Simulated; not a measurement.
## LiVPO4F: paramagnetic NMR shifts

Aim: the shifts that the unpaired electrons of V give to the NMR lines of 7Li, 31P and 19F in LiVPO4F at 340 K.

What was measured: 7Li shift 111 ppm at 330 K, in “Multinuclear NMR Studies of Ion Mobility Pathways in Cathode Materials for Lithium Ion Batteries” (Davis, Ph.D. Thesis, McMaster University, 2011).

Calculated with an electronic-structure code; DFT, PBEsol+U, plane-wave PAW, default files (PAW set soft_2), collinear spin, scalar-relativistic.

### Step 1. Set-up

The cell holds 16 atoms: 2 V, 2 P, 2 F, 8 O and 2 Li. Its edges and angles: a = 5.238 Å, b = 5.391 Å, c = 7.427 Å, α = 106.9°, β = 108.7°, γ = 97.8°.

The cell is a computed entry of the Materials Project. The atoms were relaxed beforehand at this level of theory at fixed cell, with all moments parallel.

### Step 2. All moments parallel

With all V moments parallel, the spin density at each nucleus is that of the fully magnetised paramagnet. A Hubbard U holds the open shell closer to the ion than the plain functional does, which changes how much spin reaches the ligands.

File input.yaml:

```yaml
crystal:
  lattice:
    - [5.2377348275, 0.0, 0.0]
    - [-0.7322714658, 5.3414430468, 0.0]
    - [-2.3864864848, -2.5055003308, 6.5718911137]
  atoms:
    - { symbol: V, position: [0.0, 0.0, 0.5], spin: 2.0 }
    - { symbol: V, position: [0.0, 0.0, 0.0], spin: 2.0 }
    - { symbol: P, position: [0.6768476624, 0.3558326586, 0.2359162574] }
    - { symbol: P, position: [0.3231523376, 0.6441673414, 0.7640837426] }
    - { symbol: F, position: [0.8757805424, 0.0743185564, 0.7390774541] }
    - { symbol: F, position: [0.1242194576, 0.9256814436, 0.2609225459] }
    - { symbol: O, position: [0.8609780094, 0.3252834967, 0.1046934819] }
    - { symbol: O, position: [0.1390219906, 0.6747165033, 0.8953065181] }
    - { symbol: O, position: [0.2492466945, 0.792063869, 0.6144116715] }
    - { symbol: O, position: [0.7507533055, 0.207936131, 0.3855883285] }
    - { symbol: O, position: [0.6356766287, 0.7490213756, 0.9090382391] }
    - { symbol: O, position: [0.3643233713, 0.2509786244, 0.0909617609] }
    - { symbol: O, position: [0.7006233304, 0.6565078396, 0.343309669] }
    - { symbol: O, position: [0.2993766696, 0.3434921604, 0.656690331] }
    - { symbol: Li, position: [0.7225726578, 0.3768195002, 0.8161199301] }
    - { symbol: Li, position: [0.2774273422, 0.6231804998, 0.1838800699] }
magnetization:
  spin_polarized: true
kpoints:
  mp_grid: { grid: [5, 5, 4] }
scf:
  lower_state_search: "off"
  occupations: { method: fermi_dirac, width: 0.02 }
hamiltonian:
  xc: pbesol
  hubbard: [{ species: V, l: d, u_eff: 3.25 }]
output:
  efg:
    contact_densities: true
    quadrupole_moments_barn: { V: -0.052, O: -0.02558, Li: -0.0401 }
  forces: false
  write_density: true
  write_potential: true
  elf: true
  volumetric_format: npy
```

Started as:

```bash
$ dft run input.yaml --threads 4 --pin off --max-ram 8192MiB --backend cpu --events-out ev --progress --plain --runs-dir out
```

Numbers of over 12 decimals in the logs are rounded to 6 here.

The program printed:

```text
[a pick of lines, long numbers rounded; other set-up, energy and force rows are left out]
Functional definition: PBEsol
Crystal: 16 atoms, lattice volume = 183.862 Å³
Basis set: ecut = 420 eV, 3601 PW (Γ)
Symmetry: 2 space group operations
Magnetic group: BNS 2.4 (UNI 4), of the structure as read, at distance tolerance 5.7e-5 Å
k-points: 51 of 100
Functional: x = pbesol(κ = 0.804, μ = 0.123457), c = pbesol(β = 0.046)
SCF iter   1: F=—  HF=-13766.643503 eV  |F-HF|=—  |Δ(HF+E_count)|=         —  Δρ=1.68e-1 (↑1.68e-1 ↓9.96e-2)  dr2=1.47e2  dr2_m=2.68e0  M=4.353 μB ∫|m|=6.909 μB  β_m=1.00  ethr=3.10e-3  ⟨swp⟩=7.1  Hψ=31016  notcnv=0  defer=173
preconditioner: auto → Kerker (q_TF=auto, 2.481 Å⁻¹)  [metal: Δε(μ)=0.009 eV  Ē_g=13.360 eV  σ=0.020 eV  W_gap=0.11  n_scr=38 (ndim 8)  ℏωp=25.1 eV  f_vac=0.023  D(μ)=5.15/eV (n_scr^D=32)]
SCF iter   2: F=—  HF=-13753.358243 eV  |F-HF|=—  |Δ(HF+E_count)|=    1.33e1  Δρ=5.75e-2 (↑5.75e-2 ↓3.46e-2)  dr2=9.19e0  dr2_m=1.23e0  M=4.000 μB ∫|m|=4.862 μB  β_m=0.30  ethr=3.10e-3  ⟨swp⟩=4.0  Hψ=17806  notcnv=0  defer=1195
SCF iter   3: F=—  HF=-13752.968352 eV  |F-HF|=—  |Δ(HF+E_count)|=   3.90e-1  Δρ=3.86e-2 (↑3.86e-2 ↓2.35e-2)  dr2=4.01e0  dr2_m=6.37e-1  M=4.000 μB ∫|m|=4.896 μB  β_m=1.00  ethr=3.10e-3  ⟨swp⟩=2.1  Hψ=11298  notcnv=0  defer=1201
SCF iter   4: F=—  HF=-13753.070324 eV  |F-HF|=—  |Δ(HF+E_count)|=   1.02e-1  Δρ=1.70e-2 (↑1.70e-2 ↓1.14e-2)  dr2=1.47e0  dr2_m=6.62e-2  M=4.000 μB ∫|m|=4.831 μB  β_m=0.30  ethr=3.10e-3  ⟨swp⟩=3.8  Hψ=12368  notcnv=0  defer=1192
SCF iter   5: F=—  HF=-13753.273555 eV  |F-HF|=—  |Δ(HF+E_count)|=   2.03e-1  Δρ=1.05e-2 (↑1.05e-2 ↓8.78e-3)  dr2=5.28e-1  dr2_m=2.49e-2  M=4.000 μB ∫|m|=4.708 μB  β_m=0.30  ethr=1.42e-3  ⟨swp⟩=3.2  Hψ=9056  notcnv=0  defer=1159
SCF iter   6: F=—  HF=-13753.497365 eV  |F-HF|=—  |Δ(HF+E_count)|=   2.24e-1  Δρ=8.99e-3 (↑8.99e-3 ↓5.67e-3)  dr2=3.40e-1  dr2_m=2.66e-2  M=4.000 μB ∫|m|=4.601 μB  β_m=0.65  ethr=5.08e-4  ⟨swp⟩=2.5  Hψ=6838  notcnv=0  defer=1159
SCF iter   7: F=—  HF=-13753.862255 eV  |F-HF|=—  |Δ(HF+E_count)|=   3.65e-1  Δρ=4.05e-3 (↑4.03e-3 ↓4.05e-3)  dr2=1.28e-1  dr2_m=5.40e-3  M=4.000 μB ∫|m|=4.389 μB  β_m=0.66  ethr=3.27e-4  ⟨swp⟩=3.9  Hψ=13304  notcnv=0  defer=1156
SCF iter   8: F=—  HF=-13753.878038 eV  |F-HF|=—  |Δ(HF+E_count)|=   1.58e-2  Δρ=2.49e-3 (↑2.49e-3 ↓1.46e-3)  dr2=4.67e-2  dr2_m=2.56e-3  M=4.000 μB ∫|m|=4.308 μB  β_m=0.83  ethr=1.23e-4  ⟨swp⟩=3.6  Hψ=10255  notcnv=0  defer=1141
SCF iter   9: F=—  HF=-13753.905399 eV  |F-HF|=—  |Δ(HF+E_count)|=   2.74e-2  Δρ=2.16e-3 (↑2.16e-3 ↓7.44e-4)  dr2=1.75e-2  dr2_m=1.76e-3  M=4.000 μB ∫|m|=4.296 μB  β_m=0.92  ethr=4.49e-5  ⟨swp⟩=3.5  Hψ=12098  notcnv=0  defer=1141
SCF iter  10: F=—  HF=-13753.930174 eV  |F-HF|=—  |Δ(HF+E_count)|=   2.48e-2  Δρ=2.03e-3 (↑2.03e-3 ↓7.03e-4)  dr2=8.44e-3  dr2_m=1.51e-3  M=4.000 μB ∫|m|=4.282 μB  β_m=0.96  ethr=1.68e-5  ⟨swp⟩=3.6  Hψ=12508  notcnv=0  defer=1136
[...]
SCF iter  25: F=—  HF=-13754.011551 eV  |F-HF|=—  |Δ(HF+E_count)|=   1.94e-5  Δρ=4.34e-5 (↑4.34e-5 ↓1.26e-5)  dr2=2.68e-6  dr2_m=7.39e-7  M=4.000 μB ∫|m|=4.297 μB  β_m=1.00  ethr=4.36e-9  ⟨swp⟩=2.5  Hψ=11789  notcnv=0  defer=1105
SCF iter  26: F=—  HF=-13754.011570 eV  |F-HF|=—  |Δ(HF+E_count)|=   1.90e-5  Δρ=4.14e-5 (↑4.14e-5 ↓1.48e-5)  dr2=2.54e-6  dr2_m=6.08e-7  M=4.000 μB ∫|m|=4.296 μB  β_m=0.53  ethr=2.58e-9  ⟨swp⟩=2.5  Hψ=11933  notcnv=0  defer=1104
SCF iter  27: F=—  HF=-13754.011587 eV  |F-HF|=—  |Δ(HF+E_count)|=   1.70e-5  Δρ=2.04e-5 (↑2.04e-5 ↓5.78e-6)  dr2=9.04e-7  dr2_m=1.63e-7  M=4.000 μB ∫|m|=4.296 μB  β_m=0.91  ethr=2.44e-9  ⟨swp⟩=2.7  Hψ=11774  notcnv=0  defer=1104
SCF iter  28: F=—  HF=-13754.011596 eV  |F-HF|=—  |Δ(HF+E_count)|=   9.09e-6  Δρ=9.80e-6 (↑9.80e-6 ↓8.25e-6)  dr2=5.72e-7  dr2_m=1.64e-8  M=4.000 μB ∫|m|=4.296 μB  β_m=0.92  ethr=8.69e-10  ⟨swp⟩=3.1  Hψ=15155  notcnv=0  defer=1104
SCF iter  29: F=—  HF=-13754.011596 eV  |F-HF|=—  |Δ(HF+E_count)|=   9.93e-8  Δρ=6.54e-6 (↑6.54e-6 ↓3.94e-6)  dr2=2.17e-7  dr2_m=8.92e-9  M=4.000 μB ∫|m|=4.296 μB  β_m=0.96  ethr=5.50e-10  ⟨swp⟩=2.0  Hψ=11245  notcnv=0  defer=1104
iter 30 met the thresholds in force, and the SCF goes on: an eigenvalue changes by 0.16 meV, over its tolerance of 0.07 meV (output.eigenvalues, Limitations)
SCF iter  30: F=-13754.011596 eV  HF=-13754.011596 eV  |F-HF|=2.05e-8  |Δ(HF+E_count)|=   8.78e-8  Δρ=4.79e-6 (↑4.79e-6 ↓2.88e-6)  dr2=8.04e-8  dr2_m=5.23e-9  M=4.000 μB ∫|m|=4.296 μB  β_m=0.98  ethr=9.62e-11  ⟨swp⟩=13.0  Hψ=37613  notcnv=0
iter 31 met the thresholds in force, and the SCF goes on: an eigenvalue changes by 0.10 meV, over its tolerance of 0.06 meV (output.eigenvalues, Limitations)
SCF iter  31: F=-13754.011596 eV  HF=-13754.011596 eV  |F-HF|=6.95e-9  |Δ(HF+E_count)|=   7.72e-8  Δρ=3.13e-6 (↑3.13e-6 ↓1.28e-6)  dr2=1.67e-8  dr2_m=3.26e-9  M=4.000 μB ∫|m|=4.296 μB  β_m=1.00  ethr=7.73e-11  ⟨swp⟩=2.0  Hψ=19617  notcnv=0
SCF iter  32: F=-13754.011596 eV  HF=-13754.011596 eV  |F-HF|=3.40e-8  |Δ(HF+E_count)|=   4.04e-8  Δρ=3.53e-6 (↑3.53e-6 ↓2.61e-6)  dr2=5.13e-8  dr2_m=2.53e-9  M=4.000 μB ∫|m|=4.296 μB  ethr=1.61e-11  ⟨swp⟩=1.6  Hψ=20675  notcnv=0
SCF 1 converged in 32 iterations: F = -13754.011596 eV  dr2 = 5.13e-8
SCF converged after 32 iterations
an eigenvalue changed by more than its tolerance at an iteration that met the thresholds in force, so the SCF went on 2 times, its first undamped step at iteration 31: the last check found none over its tolerance
Magnetization: 4.0000 μB (54.0000 up, 50.0000 down)
Absolute magnetization: 4.3017 μB (∫|ρ↑−ρ↓|, with the PAW one-centre terms)
Per-site moments (μB) at R_I (Å): [(1.555340, 0.816859), (1.544725, 0.811228), (0.0033963, 0.631518), (0.0033963, 0.631518), (0.011071, 0.797681), (0.011071, 0.797681), (-0.00557096, 0.647115), (-0.00557096, 0.647115), (-0.00622392, 0.631518), (-0.00622392, 0.631518), (-0.011109, 0.641773), (-0.011109, 0.641773), (-0.012244, 0.640300), (-0.012244, 0.640300), (0.000500985, 0.797681), (0.000500985, 0.797681)]
Free energy (F): -13754.011596 eV
Fermi energy:    6.050301 eV
--- PAW observables at the nuclei: V_zz in 10²¹ V/m², potentials from the cell's mean, atoms counted from 1 ---
  atom   1  V  V_zz =    -6.492001   η = 0.5149   by run symmetry: allowed   C_q = +8.1627 MHz
            electrostatic potential = -2685.613531 V   contact ρ = 65835.980345 e/Å³   contact ρ_s (e/Å³): all electrons -1.847432, valence +1.492011
  atom   2  V  V_zz =    +7.059494   η = 0.8951   by run symmetry: allowed   C_q = -8.8763 MHz
            electrostatic potential = -2685.531366 V   contact ρ = 65836.282486 e/Å³   contact ρ_s (e/Å³): all electrons -1.767999, valence +1.562976
  atom   3  P  V_zz =    -1.225245   η = 0.1501   by run symmetry: allowed
            electrostatic potential = -1488.730916 V   contact ρ = 15949.664346 e/Å³   contact ρ_s (e/Å³): all electrons +0.252158, valence +0.247053
  atom   4  P  V_zz =    -1.225245   η = 0.1501   by run symmetry: allowed
            electrostatic potential = -1488.730916 V   contact ρ = 15949.664346 e/Å³   contact ρ_s (e/Å³): all electrons +0.252158, valence +0.247053
  atom   5  F  V_zz =    +8.436282   η = 0.7287   by run symmetry: allowed
            electrostatic potential = -735.891163 V   contact ρ = 3108.569654 e/Å³   contact ρ_s (e/Å³): all electrons -0.084744, valence -0.067272
  atom   6  F  V_zz =    +8.436282   η = 0.7287   by run symmetry: allowed
            electrostatic potential = -735.891163 V   contact ρ = 3108.569654 e/Å³   contact ρ_s (e/Å³): all electrons -0.084744, valence -0.067272
  atom   7  O  V_zz =    +8.923786   η = 0.2382   by run symmetry: allowed   C_q = -5.5196 MHz
            electrostatic potential = -619.629106 V   contact ρ = 2142.222923 e/Å³   contact ρ_s (e/Å³): all electrons -0.049547, valence -0.059075
  atom   8  O  V_zz =    +8.923786   η = 0.2382   by run symmetry: allowed   C_q = -5.5196 MHz
            electrostatic potential = -619.629106 V   contact ρ = 2142.222923 e/Å³   contact ρ_s (e/Å³): all electrons -0.049547, valence -0.059075
  atom   9  O  V_zz =    +9.766336   η = 0.0551   by run symmetry: allowed   C_q = -6.0407 MHz
            electrostatic potential = -620.039532 V   contact ρ = 2142.203147 e/Å³   contact ρ_s (e/Å³): all electrons -0.116523, valence -0.124563
  atom  10  O  V_zz =    +9.766336   η = 0.0551   by run symmetry: allowed   C_q = -6.0407 MHz
            electrostatic potential = -620.039532 V   contact ρ = 2142.203147 e/Å³   contact ρ_s (e/Å³): all electrons -0.116523, valence -0.124563
  atom  11  O  V_zz =    +9.567141   η = 0.0921   by run symmetry: allowed   C_q = -5.9175 MHz
            electrostatic potential = -619.836842 V   contact ρ = 2141.894504 e/Å³   contact ρ_s (e/Å³): all electrons -0.113672, valence -0.132706
  atom  12  O  V_zz =    +9.567141   η = 0.0921   by run symmetry: allowed   C_q = -5.9175 MHz
            electrostatic potential = -619.836842 V   contact ρ = 2141.894504 e/Å³   contact ρ_s (e/Å³): all electrons -0.113672, valence -0.132706
  atom  13  O  V_zz =    +9.462222   η = 0.3006   by run symmetry: allowed   C_q = -5.8526 MHz
            electrostatic potential = -619.949419 V   contact ρ = 2142.174433 e/Å³   contact ρ_s (e/Å³): all electrons -0.103322, valence -0.125338
  atom  14  O  V_zz =    +9.462222   η = 0.3006   by run symmetry: allowed   C_q = -5.8526 MHz
            electrostatic potential = -619.949419 V   contact ρ = 2142.174433 e/Å³   contact ρ_s (e/Å³): all electrons -0.103322, valence -0.125338
  atom  15  Li V_zz =    +0.111925   η = 0.8320   by run symmetry: allowed   C_q = -0.1085 MHz
            electrostatic potential = -167.816767 V   contact ρ = 92.877627 e/Å³   contact ρ_s (e/Å³): all electrons +0.008697, valence +0.008587
  atom  16  Li V_zz =    +0.111925   η = 0.8320   by run symmetry: allowed   C_q = -0.1085 MHz
            electrostatic potential = -167.816767 V   contact ρ = 92.877627 e/Å³   contact ρ_s (e/Å³): all electrons +0.008697, valence +0.008587
--- Band table (eV; the first three rows and the last of 102) ---
  k-point 0 ↑: bands = ["-59.7124", "-59.5886", "-38.1754", "-38.1714", "-33.8190", "-33.6736", "-33.6610", "-33.5927", "-33.4552", "-33.2828", "-17.7548", "-17.5257", "-15.9062", "-15.6514", "-13.4492", "-13.3581", "-13.3485", "-13.1845", "-13.0950", "-13.0504", "-4.0381", "-3.2785", "-1.9235", "-1.5048", "-1.4102", "-1.0475", "-0.7428", "-0.7062", "-0.4127", "-0.2997", "0.0654", "0.1592", "0.4798", "0.8996", "0.960 [...]
  k-point 1 ↑: bands = ["-59.7124", "-59.5886", "-38.1754", "-38.1715", "-33.8188", "-33.6727", "-33.6617", "-33.5927", "-33.4547", "-33.2836", "-17.7214", "-17.5587", "-15.8756", "-15.6938", "-13.4106", "-13.3592", "-13.3367", "-13.1977", "-13.0994", "-13.0689", "-3.9681", "-3.4535", "-1.7234", "-1.4300", "-1.3139", "-1.1299", "-0.8311", "-0.6461", "-0.5634", "-0.2450", "0.0035", "0.0843", "0.3702", "0.8007", "1.074 [...]
  k-point 2 ↑: bands = ["-59.7124", "-59.5886", "-38.1754", "-38.1715", "-33.8187", "-33.6717", "-33.6627", "-33.5927", "-33.4542", "-33.2843", "-17.6494", "-17.6302", "-15.8125", "-15.7684", "-13.3802", "-13.3604", "-13.2838", "-13.2434", "-13.1120", "-13.0798", "-3.8137", "-3.6929", "-1.4212", "-1.3948", "-1.3017", "-1.0690", "-0.9554", "-0.8913", "-0.3446", "-0.3389", "-0.0581", "-0.0406", "0.4515", "0.5382", "1.2 [...]
  k-point 50 ↓: bands = ["-57.7979", "-57.6728", "-38.1735", "-38.1698", "-32.2755", "-32.0752", "-31.9450", "-31.8695", "-31.1533", "-30.8589", "-17.6746", "-17.5089", "-15.8135", "-15.6605", "-13.5804", "-13.3839", "-13.3188", "-13.1945", "-13.1003", "-13.0816", "-3.4020", "-3.2826", "-1.6226", "-1.1596", "-1.0884", "-1.0763", "-0.8587", "-0.5090", "-0.4339", "0.1555", "0.3246", "0.5052", "0.6098", "0.8641", "1.145 [...]
Occupation matrices written to <dir>
```

The job ended after 66 s (4 threads of Arm Neoverse V2, shared host; peak memory 1.4 GiB).

The cell holds 4.00 μB on 2 V, so S = 1.00. The contact field is B = (2μ₀/3) μB ρ_s, 7.769 T for 1 e/Å³, and A_iso = γB/(2πS) sums over all ions. The valence part leaves out the polarisation of the shells that the files keep in the core (H has none; for Li and Na most or all inner electrons count as valence):

```
site  atom  atoms in cell                                                         links to V  field (T)  valence part (T)  A_iso (MHz)
  Li    15              2  4 V through links of 93 to 101° (3), 102° (1) and 121 to 126° (2)     0.0676            0.0667         1.12
   P     3              2        4 V through links of 127° (1), 138 to 147° (2) and 149° (1)       1.96              1.92         33.8
   F     5              2                                    bonded to 2 V at 2.01 to 2.03 Å     -0.658            -0.523        -26.4
O(1)     7              2                                            bonded to 1 V at 2.03 Å     -0.385            -0.459         2.22
O(2)     9              2                                            bonded to 1 V at 1.98 Å     -0.905            -0.968         5.23
O(3)    11              2                                            bonded to 1 V at 1.97 Å     -0.883             -1.03         5.10
O(4)    13              2                                            bonded to 1 V at 2.01 Å     -0.803            -0.974         4.64
```

Spin density in the ac plane at fractional y = 0.343, with atoms of P and O and Li within 0.2 Å of it.

Values in units of 1e-2 e/Å³, 19 rows by 14 columns, each cell a mean:
```
 0.2  0.2  0.1  0.0  0.1  0.1  0.1  0.0  0.0  0.1  0.1  0.1  0.0  0.1
 0.1  0.1  0.0  0.0  0.0  0.0  0.0  0.0  0.0  0.0  0.0  0.0  0.0  0.0
 0.0  0.0  0.0  0.0  0.0  0.0  0.0  0.0  0.0  0.0  0.0  0.0  0.0  0.0
 0.0  0.0  0.0  0.0  0.0 -0.1 -0.1  0.0  0.0  0.0  0.0  0.0  0.0  0.0
 0.0  0.0  0.0 -0.1 -0.2 -0.5 -0.2  0.0  0.0  0.0  0.0  0.0  0.0  0.0
 0.2  0.1 -0.2 -0.6 -1.4 -1.1  0.0  0.1  0.0  0.0  0.0  0.0  0.0  0.1
 0.3  0.1 -0.8 -3.5 -1.1  1.7  0.5  0.1  0.0  0.0  0.0  0.0  0.1  0.2
 0.3  0.0 -0.7 -2.0  0.1  0.7  0.2  0.1  0.0  0.0  0.0  0.0  0.1  0.2
 0.1  0.0 -0.1 -0.2  0.0  0.1  0.1  0.0  0.0  0.1  0.1  0.0  0.0  0.1
 0.0  0.1  0.0  0.0  0.0  0.0  0.0  0.0  0.1  0.2  0.3  0.0 -0.2 -0.1
 0.0  0.0  0.0  0.0  0.0  0.0  0.0  0.1  0.1  0.3  0.3 -0.2 -0.3 -0.1
 0.0  0.0  0.0  0.0  0.0  0.0  0.0  0.1  0.1  0.0 -0.3 -0.2  0.0  0.0
 0.0  0.0  0.0  0.0  0.0  0.0  0.0  0.1  0.0 -0.3 -0.2  0.4  0.3  0.1
 0.0  0.0  0.0  0.0  0.0  0.0  0.1  0.2  0.2 -0.1  0.2  0.7  0.4  0.1
 0.0  0.0  0.0  0.0  0.0 -0.1 -0.1  0.2  0.2  0.1  0.3  0.7  0.5  0.2
-0.2  0.0  0.0  0.0 -0.2 -0.7 -0.8 -0.4 -0.1  0.1  0.3  0.6  1.2  0.0
-0.2  0.1  0.1 -0.1  0.0  0.2 -0.5 -0.5 -0.1  0.0 -0.1 -0.2  0.0 -1.0
 0.1  0.4  0.2 -0.1  0.7  1.5  0.4  0.0  0.0  0.1  0.2  1.5  1.6 -0.2
 0.3  0.4  0.1  0.0  0.3  0.4  0.2  0.1  0.0  0.1  0.3  0.7  0.3  0.0
```
Columns run along a (5.2 Å), rows up along c (7.4 Å). Atoms in or near the plane, at fractional coordinates: P at (0.68, 0.24), O at (0.86, 0.10), O at (0.30, 0.66), Li at (0.72, 0.82).

(Part 1 of 2 ends here.)

[Logs are printed without paths, hosts, clocks, repeated set-up lines and the standing remarks that a program may print on its own settings, such as how far it seeks lower states.]

[Hosts, paths, dates, database ids (printed as entryN), source tags and the programs' standing remarks are cut or masked in the printed files.]
